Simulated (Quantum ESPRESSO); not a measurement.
Entries from a set of simulations; values are calculated unless marked as measured.

```cif
data_ag2o3
_symmetry_space_group_name_H-M 'Pn-3m:1'
_symmetry_Int_Tables_number 224
_cell_length_a 4.9040
_cell_length_b 4.9040
_cell_length_c 4.9040
_cell_angle_alpha 90.000
_cell_angle_beta 90.000
_cell_angle_gamma 90.000
_cell_volume 117.94
loop_
_atom_site_label
_atom_site_type_symbol
_atom_site_symmetry_multiplicity
_atom_site_Wyckoff_symbol
_atom_site_fract_x
_atom_site_fract_y
_atom_site_fract_z
_atom_site_occupancy
Ag1 Ag 4 b 0.75000 0.25000 0.75000 1
O1 O 6 d 0.00000 0.00000 0.50000 1
_calc_subject 'O K ELNES/XANES of Ag2O3 (Pn-3m) from DFT'
_calc_method 'X-ray absorption near-edge structure, plane-wave PAW PBE, one-electron final states by a Lanczos continued fraction (and 2 further levels or steps)'
_calc_program 'Quantum ESPRESSO 7.5'
_calc_settings_of_one_run 'absorber element O, edge K, core hole XCH, operator dipole, 6×6×6 k-mesh, broadening Lorentzian half width 0.4 eV, core width tabulated 0.1559 eV, cutoff 50 Ry, hole distance 4.904 Å'
_calc_notes 'The unit cell’s mesh shows no gap over 0.35 eV. That is right for a metallic compound; for a small-gap or correlated insulator it would be the fault of the functional or of the assumed magnetic order, and the hole would be screened too well. The holes are only 4.9 Å apart, so the shape is probably not converged with cell size; no larger cell was run here. The structure is a published determination, not relaxed.'
_calc_absorber_and_edge 'O K, atom 5 of the ground-state input (counted from 1)'
_calc_surroundings '4 Ag at 2.12 Å (tetrahedral, site symmetry -42m)'
_calc_highest_intensity_below_16_ev '0.3 eV above the zero, height 2.47'
_calc_photon_energy_of_the_zero_with_the_added_terms '527.7 eV (raw 536.6 eV; uncertain by a few eV)'
```

Measured cost of this study's runs, whether or not they are used above (PBE, Ag2O3, 10 atoms), on shared hosts:

| program | run | k-mesh | cutoff | core hole | hardware | runs | wall time |
| --- | --- | --- | --- | --- | --- | --- | --- |
| Quantum ESPRESSO's pw.x | SCF | 6×6×6 | 50 Ry | – | 4 MPI ranks of Arm Neoverse N1 | 1 | 2.5 min |
| Quantum ESPRESSO's xspectra.x | absorption spectrum | 6×6×6 | 50 Ry | – | 4 MPI ranks of Arm Neoverse N1 | 1 | 5.8 min |
| Quantum ESPRESSO's xspectra.x | a stored spectrum broadened anew | 6×6×6 | 50 Ry | – | 1 thread of Arm Neoverse N1 | 1 | 7.3 s |
| Quantum ESPRESSO's pw.x | SCF | 5×5×5 | 50 Ry | – | 4 MPI ranks of Arm Neoverse N1 | 1 | 69 s |
| Quantum ESPRESSO's ld1.x | pseudopotential | – | – | XCH | 1 thread of Arm Neoverse N1 | 1 | 0.75 s |
| Quantum ESPRESSO's pw.x | SCF | 5×5×5 | 50 Ry | XCH | 4 MPI ranks of Arm Neoverse N1 | 1 | 91 s |
| Quantum ESPRESSO's xspectra.x | absorption spectrum | 6×6×6 | 50 Ry | XCH | 4 MPI ranks of Arm Neoverse N1 | 2 | 6.6 to 6.7 min each |
| Quantum ESPRESSO's xspectra.x | a stored spectrum broadened anew | 6×6×6 | 50 Ry | XCH | 1 thread of Arm Neoverse N1 | 1 | 7.7 s |
| Quantum ESPRESSO's xspectra.x | absorption spectrum (altered settings) | 3×3×3 | 50 Ry | XCH | 4 MPI ranks of Arm Neoverse N1 | 1 | 97 s |
| Quantum ESPRESSO's pw.x | SCF | 4×4×4 | 50 Ry | – | 4 MPI ranks of Arm Neoverse N1 | 1 | 49 s |
| Quantum ESPRESSO's pw.x | SCF | 4×4×4 | 50 Ry | XCH | 4 MPI ranks of Arm Neoverse N1 | 1 | 90 s |

Each time is that of one step. Some steps read the files of earlier runs, which need not all be listed here.

[Logs are printed without paths, hosts, clocks, repeated set-up lines and the standing remarks that a program may print on its own settings, such as how far it seeks lower states.]

[Hosts, paths, dates, database ids (printed as entryN), source tags and the programs' standing remarks are cut or masked in the printed files.]

[Lists of maxima count a maximum above −3 eV only where it reaches 4 % of the highest in the window and stands out from its surroundings by 2 % of it (1.5 % where it reaches 55 %); shoulders and weaker maxima are passed over, and of the rest the first, up to two pre-edge ones and the few strongest are named.]
